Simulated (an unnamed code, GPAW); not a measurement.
# Polarisability and absorbance of two-dimensional NiSO (model structure), part 2 of 2

Aim: how much light one layer of NiSO (model structure) absorbs, and at which energies. The structure is a model built here, which may or may not match a known phase. The cell is first relaxed with the unnamed code.

GPAW 26.7.0; DFT, PBE, plane-wave PAW (GPAW data sets), scalar-relativistic, RPA, optical limit.

So far: The starting structure; Relaxation.

### Step 3. Ground state

First the ground state: is it a metal or has it a gap?

This step: DFT, PBE, plane-wave PAW (GPAW data sets), scalar-relativistic, ground state (GPAW 26.7.0).

The cell differs from the one that the last finished run ended in (c 28.126 → 17.902 Å).

The input, gs.py:

```python
from ase import Atoms
from ase.dft.bandgap import bandgap
from gpaw import GPAW, PW, FermiDirac

atoms = Atoms(['Ni', 'S', 'O'],
              cell=[[3.089785763691, -0.000000005600, 0.000000000000],
                    [1.544892886695, 2.675832960808, 0.000000000000],
                    [0.000000000000, 0.000000000000, 17.902127310000]],
              scaled_positions=[[0.333333333333, 0.333333333333, 0.490460176200],
                                [0.000000000000, 1.000000000000, 0.559566620200],
                                [0.666666666667, 0.666666666667, 0.440433379800]],
              pbc=[True, True, False])
atoms.set_initial_magnetic_moments([1.0, 0.0, 0.0])
atoms.calc = GPAW(mode=PW(450), xc='PBE', kpts={'size': (8, 8, 1), 'gamma': True},
                  occupations=FermiDirac(0.05), maxiter=150, txt='gs.txt')
print('energy (eV)', atoms.get_potential_energy())
print('Fermi level (eV)', atoms.calc.get_fermi_level())
print('valence electrons', atoms.calc.get_number_of_electrons())
print('gap (eV)', bandgap(atoms.calc, output=None)[0])
print('direct gap (eV)', bandgap(atoms.calc, direct=True, output=None)[0])
print('moments', atoms.get_magnetic_moments().round(3).tolist())
atoms.calc.write('gs.gpw')
```

Run with:

```console
$ OMP_NUM_THREADS=1 python gs.py
```

Numbers of over 12 decimals in the logs are rounded to 6 here.

The program printed:

```text
__  _  _
 | _ |_)|_||  |
 |__||  | ||/\| - 26.7.0

Versions:
  Python: 3.12.14
  ASE:    3.29.0
  Numpy:  2.5.5
  Scipy:  1.18.1
  Libxc:  7.0.0

Input parameters:
  mode=PW(ecut=450.000000),
  kpts=MonkhorstPack(size=(8, 8, 1), gamma=True),
  maxiter=150,
  occupations=Occupations(name='fermi-dirac', width=0.05, fixmagmom=False),
  xc=XC(name='PBE')

Diagonalizing LCAO Hamiltonian
Converting LCAO to pw mode

         S

       Ni   O

Atoms  # Å, Bohr magnetons
|   | symbol |        x |        y |         z |    initial magnetic moments |
| 0 |     Ni | 1.544893 | 0.891944 |  8.780281 | ( 0.0000,  0.0000,  1.0000) |
| 1 |      S | 1.544893 | 2.675833 | 10.017433 | ( 0.0000,  0.0000,  0.0000) |
| 2 |      O | 3.089786 | 1.783889 |  7.884694 | ( 0.0000,  0.0000,  0.0000) |

Unit cell  # Å
| periodic |        x |         y |         z |   lengths |    angles |
|      yes | 3.089786 | -0.000000 |  0.000000 |  3.089786 | 90.000000 |
|      yes | 1.544893 |  2.675833 |  0.000000 |  3.089786 | 90.000000 |
|       no | 0.000000 |  0.000000 | 17.902127 | 17.902127 | 60.000000 |

Number of symmetries: 6
Symmetry operations  # r_c * U_cc + t_c -> r_c
|   | kind |            matrix            |
| 0 |  E   |  1, 0, 0,  0, 1, 0,  0, 0, 1 |
| 1 |  σ   |  1,-1, 0,  0,-1, 0,  0, 0, 1 |
| 2 |  σ   |  0, 1, 0,  1, 0, 0,  0, 0, 1 |
| 3 |  C3  |  0,-1, 0,  1,-1, 0,  0, 0, 1 |
| 4 |  C3  | -1, 1, 0, -1, 0, 0,  0, 0, 1 |
| 5 |  σ   | -1, 0, 0, -1, 1, 0,  0, 0, 1 |

BZ-sampling:
  Number of BZ points: 64
  Number of IBZ points: 10

  Monkhorst-Pack size: [8, 8, 1]
  Monkhorst-Pack shift: [0.0625, 0.0625, 0.0]

K-points  # in reciprocal-cell coordinates
|   |                                coordinates |     weight |
| 0 | (  0.00000000,   0.00000000,   0.00000000) | 0.01562500 |
| 1 | (  0.12500000,   0.12500000,   0.00000000) | 0.09375000 |
| 2 | (  0.25000000,   0.12500000,   0.00000000) | 0.09375000 |
| 3 | (  0.25000000,   0.25000000,   0.00000000) | 0.09375000 |
| 4 | (  0.37500000,  -0.25000000,   0.00000000) | 0.09375000 |
| 5 | (  0.37500000,   0.25000000,   0.00000000) | 0.18750000 |
| 6 | (  0.37500000,   0.37500000,   0.00000000) | 0.09375000 |
| 7 | (  0.50000000,   0.25000000,   0.00000000) | 0.09375000 |
| 8 | (  0.50000000,   0.37500000,   0.00000000) | 0.18750000 |
| 9 | (  0.50000000,   0.50000000,   0.00000000) | 0.04687500 |

Plane wave coefficients: 3253
Cutoff: 450.000000 eV

Spin-components: 2 (collinear spins)
Bands:           20
Projectors:      16
Spin-degeneracy: 1
Datatype:        complex128

Parallelization:
  kpt:    1
  domain: 1
  band:   1

Density:
  Valence electrons: 28.0
  Components: 2
  Grid points: [16 16 90]
  Charge: 0.0  # |e|

Potential:
  Grid points: [16 16 90]

species:
  Ni:
    name:    Nickel
    id:
    Z:       28.0
    valence: 16
    core:    12
    charge:  0.0  # [|e|]
    compensation charges:
      type: gauss
      rc: 0.36  # [Å]
      lmax: 2
    cutoffs:
      filter: 2.14  # [Å]
      core: 1.98  # [Å]
    projectors
    | kind |    occ | energy [eV] | rcut [Å] |
    |   4s |  2.000 |      -5.642 |    1.164 |
    |   3p |  6.000 |     -71.394 |    1.207 |
    |   4p |  0.000 |      -1.226 |    1.207 |
    |   3d |  8.000 |      -8.875 |    1.138 |
    |    s |        |      21.570 |    1.164 |
    |    d |        |      18.337 |    1.138 |

    Using partial waves for Ni as LCAO basis

  S:
    name:    Sulfur
    id:
    Z:       16.0
    valence: 6
    core:    10
    charge:  0.0  # [|e|]
    compensation charges:
      type: gauss
      rc: 0.24  # [Å]
      lmax: 2
    cutoffs:
      filter: 1.77  # [Å]
      core: 1.66  # [Å]
    projectors
    | kind |    occ | energy [eV] | rcut [Å] |
    |   3s |  2.000 |     -17.254 |    0.974 |
    |   3p |  4.000 |      -7.008 |    0.979 |
    |    s |        |       9.957 |    0.974 |
    |    p |        |      20.203 |    0.979 |
    |    d |        |       0.000 |    0.900 |

    Using partial waves for S as LCAO basis

  O:
    name:    Oxygen
    id:
    Z:       8.0
    valence: 6
    core:    2
    charge:  0.0  # [|e|]
    compensation charges:
      type: gauss
      rc: 0.21  # [Å]
      lmax: 2
    cutoffs:
      filter: 1.17  # [Å]
      core: 0.83  # [Å]
    projectors
    | kind |    occ | energy [eV] | rcut [Å] |
    |   2s |  2.000 |     -23.961 |    0.688 |
    |   2p |  4.000 |      -9.029 |    0.598 |
    |    s |        |       3.251 |    0.688 |
    |    p |        |      18.182 |    0.598 |
    |    d |        |       0.000 |    0.619 |

    Using partial waves for O as LCAO basis

Reference energy: -54266.470646  # eV

eigensolver:
  PPCG
  Converge bands: occupied
  niter=2

density mixing:
  MSR1-Mixer
  Pratt-step length: 0.05
  Maximum mixing coefficient: 0.75
  Old densities: 10
  SVD Regularization: 0.005
  Good broyden scale: 1.0
  Trust region scale: 1.0
  Backstep threshold: 4.0
  History deletion threshold: 6.0
  Fourier metric: weight=20.0, sigma=0.015

occupation numbers:
  Fermi-Dirac:
    width: 0.0500  # eV

poisson solver:
  ecut: 3600.000000  # eV

xc functional:
  name: PBE with 2 nearest neighbor stencil

convergence criteria:
- Maximum [total energy] change in last 3 cyles: 0.0005 eV / valence electron
- Maximum integral of absolute [dens]ity change: 0.0001 electrons / valence electron
- Maximum integral of absolute [eigenst]ate change: 4e-08 eV^2 / valence electron
maximum number of iterations: 150

SCF iterations
|iter     |      energy | eigst |  dens |  magmom |
|iter:   1||  -17.578652 | +0.38 |       |  +1.0003|
|iter:   2||  -16.816076 | -0.74 | -0.94 |  +0.9503|
|iter:   3||  -16.701930 | -1.28 | -1.05 |  +0.7047|
|iter:   4||  -16.493284 | -1.78 | -1.17 |  +0.6013|
|iter:   5||  -16.529807 | -2.06 | -1.34 |  +0.2814|
|iter:   6||  -16.555927 | -2.35 | -1.65 |  +0.0240|
|iter:   7||  -16.552025 | -2.72 | -1.92 |  -0.0147|
|iter:   8||  -16.552128c| -3.35 | -2.21 |  -0.0135|
|iter:   9||  -16.552122c| -4.05 | -2.51 |  -0.0086|
|iter:  10||  -16.552317c| -4.45 | -2.96 |  -0.0014|
|iter:  11||  -16.552348c| -4.89 | -3.34 |  +0.0007|
|iter:  12||  -16.552353c| -5.39 | -3.71 |  +0.0004|
|iter:  13||  -16.552355c| -6.24 | -4.00c|  +0.0000|
|iter:  14||  -16.552355c| -6.73 | -4.53c|  -0.0000|
|iter:  15||  -16.552355c| -7.15 | -5.13c|  +0.0000|
|iter:  16||  -16.552355c| -7.42c| -5.29c|  +0.0000|

Converged in 16 steps
Energy contributions relative to reference atoms: (reference = -54266.470646)

Energy contributions:
  Kinetic:          10.492639
  Coulomb:          -9.204645
  Zero:              0.094627
  External:          0.000000
  Xc:              -17.934568
  Entropy:          -0.000815
  Spinorbit:         0.000000
  ----------------------------
  Free energy:     -16.552763
  Extrapolated:    -16.552355

dipole moment: (-16.168397, -9.334828, 0.138474)  # |e|*Ang

Total magnetic moment: (0.000000, 0.000000, 0.000001)

Local magnetic moments
|        x |        y |         z |
| 0.000000 | 0.000000 |  0.000010 |  # Ni   0
| 0.000000 | 0.000000 | -0.000004 |  # S    1
| 0.000000 | 0.000000 | -0.000006 |  # O    2

Fermi level: -3.308
Eigenvalues  # (at kpt = [0.000, 0.000, 0.000])
| band index |      eig [eV] | occ [0-1] |      eig [eV] | occ [0-1] |
|          0 |       -67.867 |     1.000 |       -67.867 |     1.000 |
|        ... |               |           |               |           |
|          6 |        -8.077 |     1.000 |        -8.077 |     1.000 |
|          7 |        -8.077 |     1.000 |        -8.077 |     1.000 |
|          8 |        -5.730 |     1.000 |        -5.730 |     1.000 |
|          9 |        -5.729 |     1.000 |        -5.729 |     1.000 |
|         10 |        -5.186 |     1.000 |        -5.186 |     1.000 |
|         11 |        -3.889 |     1.000 |        -3.889 |     1.000 |
|         12 |        -3.811 |     1.000 |        -3.811 |     1.000 |
|         13 |        -3.810 |     1.000 |        -3.810 |     1.000 |
|         14 |        -1.155 |     0.000 |        -1.155 |     0.000 |
|         15 |        -1.155 |     0.000 |        -1.155 |     0.000 |
|         16 |         1.664 |     0.000 |         1.664 |     0.000 |
|         17 |         3.047 |     0.000 |         3.047 |     0.000 |
|         18 |         3.295 |     0.000 |         3.295 |     0.000 |
|         19 |         4.461 |     0.000 |         4.461 |     0.000 |

Gap: 0.517 eV
Transition (v -> c):
  (s=1, k=2, n=13, [0.25, 0.12, 0.00]) -> (s=0, k=4, n=14, [0.38, -0.25, 0.00])
Direct/indirect transitions are different
Direct gap: 0.954 eV
Transition at: (s=1->0, k=3, n=13, [0.25, 0.25, 0.00])
vacuum-level: 3.153  # V

--- standard output ---
energy (eV) -16.552355
Fermi level (eV) -3.308344
valence electrons 28.0
gap (eV) 0.517278
direct gap (eV) 0.953603
moments [0.0, -0.0, -0.0]
```

Numbers from this step:

```
energy                 : -16.55 eV
Fermi energy           : -3.308 eV
gap on the k-mesh      : 0.5173 eV
direct gap on the mesh : 0.9536 eV
electrons              : 28
```

There is a gap, 0.52 eV on this mesh (points off the mesh can give less), so no carriers' term is needed.

### Step 4. Bands for the response

The response needs many more empty bands than the density does.

This step: DFT, PBE, plane-wave PAW (GPAW data sets), scalar-relativistic, bands at fixed density (GPAW 26.7.0).

The input, nscf.py:

```python
from ase.dft.bandgap import bandgap
from gpaw import GPAW, FermiDirac

calc = GPAW('gs.gpw').fixed_density(kpts={'size': (24, 24, 1), 'gamma': True}, nbands=50, convergence={'bands': 44},
                                    occupations=FermiDirac(0.001), txt='nscf.txt')
print('gap (eV)', bandgap(calc, output=None)[0])
print('direct gap (eV)', bandgap(calc, direct=True, output=None)[0])
print('top band over the Fermi level (eV)', min(calc.get_eigenvalues(kpt=k)[43] for k in range(len(calc.get_ibz_k_points()))) - calc.get_fermi_level())
calc.write('full.gpw', mode='all')
```

Run with:

```console
$ OMP_NUM_THREADS=1 python nscf.py
```

The program printed:

```text
Diagonalizing LCAO Hamiltonian
Converting LCAO to pw mode
convergence criteria:
- Maximum integral of absolute [eigenst]ate change: 4e-08 eV^2 / valence electron
maximum number of iterations: 150

SCF iterations
|iter     |      energy | eigst |  dens |  magmom |
|iter:   1||             | +3.41 |       |  +0.0000|
|iter:   2||             | +2.19 |       |  +0.0000|
|iter:   3||             | +1.48 |       |  +0.0000|
|iter:   4||             | +0.63 |       |  +0.0000|
|iter:   5||             | -0.14 |       |  +0.0000|
|iter:   6||             | -0.99 |       |  +0.0000|
|iter:   7||             | -1.73 |       |  +0.0000|
|iter:   8||             | -2.54 |       |  +0.0000|
|iter:   9||             | -3.26 |       |  +0.0000|
|iter:  10||             | -4.02 |       |  +0.0000|
|iter:  11||             | -4.66 |       |  +0.0000|
|iter:  12||             | -5.32 |       |  +0.0000|
|iter:  13||             | -5.93 |       |  +0.0000|
|iter:  14||             | -6.52 |       |  +0.0000|
|iter:  15||             | -7.04 |       |  +0.0000|
|iter:  16||             | -7.49c|       |  +0.0000|
SCF steps: 16
  __  _  _
 | _ |_)|_||  |
 |__||  | ||/\| - 26.7.0

Versions:
  Python: 3.12.14
  ASE:    3.29.0
  Numpy:  2.5.5
  Scipy:  1.18.1
  Libxc:  7.0.0

Input parameters:
  mode=PW(ecut=450.000000),
  convergence={'bands': 44},
  gpts=array([16, 16, 90]),
  kpts=MonkhorstPack(size=(24, 24, 1), gamma=True),
  maxiter=150,
  nbands=50,
  occupations=Occupations(name='fermi-dirac', width=0.001, fixmagmom=False),
  parallel={},
  xc=XC(name='PBE')

--- standard output ---
gap (eV) 0.397967
direct gap (eV) 0.948177
top band over the Fermi level (eV) 20.660274
```

Read-outs, printed or worked out from the files:

| Quantity | Value |
| --- | --- |
| gap on the k-mesh | 0.3980 eV |
| direct gap on the mesh | 0.9482 eV |

### Step 5. Dielectric function, RPA

Local fields let the induced charge screen the field inside the cell, which as a rule lowers ε, most along directions where the density is uneven.

This step: DFT, PBE, plane-wave PAW (GPAW data sets), scalar-relativistic, RPA, optical limit (GPAW 26.7.0).

The input, df.py:

```python
from gpaw.response.df import DielectricFunction

df = DielectricFunction('full.gpw', frequencies={'type': 'nonlinear', 'domega0': 0.03, 'omega2': 8},
                        ecut=50,
                        eta=0.1,
                        nbands=44,
                        truncation='2D',
                        txt='df.txt')
for direction in ['x', 'z']:
    df.get_polarizability(xc='RPA', direction=direction, filename=f'df_{direction}.csv')
```

Run with:

```console
$ OMP_NUM_THREADS=1 python df.py
```

The program printed:

```text
Using integrator: PointIntegrator
NonLinearFrequencyDescriptor(from 0.000 to 90.926 eV, 532 points)
Nonperiodic BCs:  [False False  True]
Using integrator: PointIntegrator
NonLinearFrequencyDescriptor(from 0.000 to 90.926 eV, 532 points)
Nonperiodic BCs:  [False False  True]

Calculating chi0 body with:
    Ground state adapter containing:
    Number of spins: 2
    Number of kpoints: 576
    Number of irreducible kpoints: 61
    Number of completely occupied states: 14
    Number of partially occupied states: 14

    Linear response parametrization:
    q_c: [0.0, 0.0, 0.0]
    Number of frequency points: 532
    Planewave cutoff: 50.0
    Number of bands: 44
    Number of planewaves: 111
    Broadening (eta): 0.1

Integrating chi0 body.

Symmetries of q_c:
    Direct symmetries (Uq -> q): 6
    Indirect symmetries (TUq -> q): 6
In total 12 allowed symmetries.

61 groups of equivalent kpoints. 89.409722% reduction.

Integral kind: spectral function

Calculating chi0 optical extensions with:
    Ground state adapter containing:
    Number of spins: 2
    Number of kpoints: 576
    Number of irreducible kpoints: 61
    Number of completely occupied states: 14
    Number of partially occupied states: 14

    Linear response parametrization:
    Number of frequency points: 532
    Planewave cutoff: 50.0
    Number of bands: 44
    Number of planewaves: 111
    Broadening (eta): 0.1
Integrating chi0 head and wings.

Symmetries of q_c:
    Direct symmetries (Uq -> q): 6
    Indirect symmetries (TUq -> q): 6
In total 12 allowed symmetries.

61 groups of equivalent kpoints. 89.409722% reduction.

Integral kind: spectral function wings
```

Read-outs, printed or worked out from the files:

```
static polarisability along x : 8.694 Å
strongest absorbance peak     : 2.563 eV
peak absorbance               : 9.876 %
```

Some rows of df_x.csv (energy; Re and Im without local fields; Re and Im with them):

```text
0.000000, 9.245943, -0.000000, 8.694090, 0.000000
0.555532, 10.857425, 0.798820, 10.190052, 0.739859
1.143969, 7.234980, 12.804037, 7.128703, 11.948209
1.768324, 2.756591, 7.982767, 2.495790, 7.449448
2.431988, 1.370537, 7.287563, 1.456811, 6.510352
3.138794, -1.632467, 4.733596, -1.235805, 4.604713
3.893091, -1.848294, 2.970675, -1.652308, 3.159830
4.699832, -1.075704, 1.370584, -1.143396, 1.406039
5.564682, -0.841626, 1.469196, -0.853236, 1.510608
6.494155, -0.673811, 0.602911, -0.763715, 0.628073
7.495775, 0.195732, 0.720246, 0.043458, 0.705025
8.578281, 0.687088, 0.992413, 0.439127, 0.801597
9.751884, 0.035569, 1.586121, -0.012826, 1.338555
11.028587, -0.055692, 1.117853, -0.055135, 0.906012
12.422601, -0.384257, 0.977499, -0.323687, 0.852886
13.950874, -0.480376, 1.001323, -0.376242, 0.808845
15.633783, -0.635328, 0.644660, -0.433275, 0.591903
17.496047, -0.573304, 0.404349, -0.430955, 0.489246
19.567954, -0.458300, 0.242402, -0.334403, 0.342920
```

The absorbance of the free sheet, E ∥ x has structure finer than the step of the table below, so its rows give means over 0.5 eV, whole bins alone (the curve runs from 0 to 20.6 eV). Peaks (eV: height): 1.14: 7.99, 2.55: 9.87, 4.56: 5.65, 5.08: 6.57, 9.82: 7.73, 11.87: 7.40.

Values under the direct gap are tails of Lorentzian lines. The absorbance of the free sheet, E ∥ x by photon energy; means over each step:

```csv
photon energy (eV),"absorbance of the free sheet, E ∥ x (%)"
0.5,0.270
1.0,5.13
1.5,7.04
2.0,7.82
2.5,9.13
3.0,8.48
3.5,7.38
4.0,6.18
4.5,4.69
5.0,5.11
5.5,5.22
6.0,4.37
6.5,2.64
7.0,2.03
7.5,2.99
8.0,3.45
8.5,3.84
9.0,6.08
9.5,6.77
10.0,6.80
10.5,5.96
11.0,6.10
11.5,6.73
12.0,7.18
12.5,6.33
13.0,6.02
13.5,6.24
14.0,6.64
14.5,6.14
15.0,5.81
15.5,5.50
16.0,5.15
16.5,4.79
17.0,5.12
17.5,5.14
18.0,4.55
18.5,4.08
19.0,3.93
19.5,4.05
20.0,4.42
```

The Im polarisability per area has structure finer than the step of the table below, so its rows give means over 1 eV, whole bins alone (the curve runs from 0 to 20.6 eV). Peaks (eV: height): E ∥ x 1.1: 11.9; E ∥ z 1.2: 0.152, 8.2: 0.198, 15.1: 0.179.

Values under the direct gap are tails of Lorentzian lines. Im polarisability per area against photon energy; means over each step:

```csv
photon energy (eV),E ∥ x (Å),E ∥ z (Å)
1,6.41,0.0710
2,6.84,0.0661
3,4.99,0.0314
4,2.59,0.0252
5,1.70,0.0327
6,1.17,0.0246
7,0.519,0.0537
8,0.680,0.143
9,1.07,0.174
10,1.13,0.0955
11,0.939,0.0921
12,0.967,0.149
13,0.785,0.133
14,0.779,0.154
15,0.646,0.167
16,0.535,0.149
17,0.496,0.154
18,0.418,0.182
19,0.341,0.240
20,0.361,0.317
```

Table of Re polarisability per area by photon energy:

```csv
photon energy (eV),E ∥ x (Å),E ∥ z (Å)
0,8.69,0.346
1,12.4,0.411
2,1.39,0.259
3,-0.893,0.277
4,-1.90,0.275
5,-0.111,0.296
6,-1.02,0.312
7,-0.245,0.365
8,0.127,0.394
9,0.363,0.257
10,-0.289,0.241
11,-0.0706,0.296
12,-0.295,0.306
13,-0.290,0.276
14,-0.385,0.299
15,-0.497,0.285
16,-0.446,0.295
17,-0.375,0.341
18,-0.445,0.354
19,-0.360,0.397
20,-0.313,0.356
```

### Step 6. Summary of results

- static polarisability along x: 8.69 Å
- strongest absorbance peak: 2.56 eV
- peak absorbance: 9.88 %

In words: At this level (PBE, RPA) the NiSO sheet has a static in-plane polarisability of 8.69 Å and absorbs 7.7 % of green light at normal incidence. In the base run the highest peak of the absorbance is 9.9 % of normally incident light, at 2.56 eV (E ∥ x, up to 21 eV). On the mesh the gap is 0.40 eV and the least direct gap 0.95 eV, so on this mesh the band edges lie at different points. Excitons and phonon-assisted transitions are missing; PBE gaps are as a rule too small, which pulls the onset down and the polarisability up. The magnetic state comes from one start and need not be the lowest. The sum runs over mesh points, so small or evenly spaced maxima can still be ripples of the mesh. The curves end at 21 eV, about where the summed bands run out. GPAW gives the polarisability directly, with the Coulomb interaction cut off across the sheet. In this version of GPAW the matrix elements of the optical limit are incomplete, which can lower ε − 1 by up to a tenth where first-row anions or d states rule, and shift it by more in d metals.

[Machine, clock and banner lines and Python warnings are left out of the logs.]

[Logs are printed without paths, hosts, clocks, repeated set-up lines and the standing remarks that a program may print on its own settings, such as how far it seeks lower states.]

[Hosts, paths, dates, database ids (printed as entryN), source tags and the programs' standing remarks are cut or masked in the printed files.]
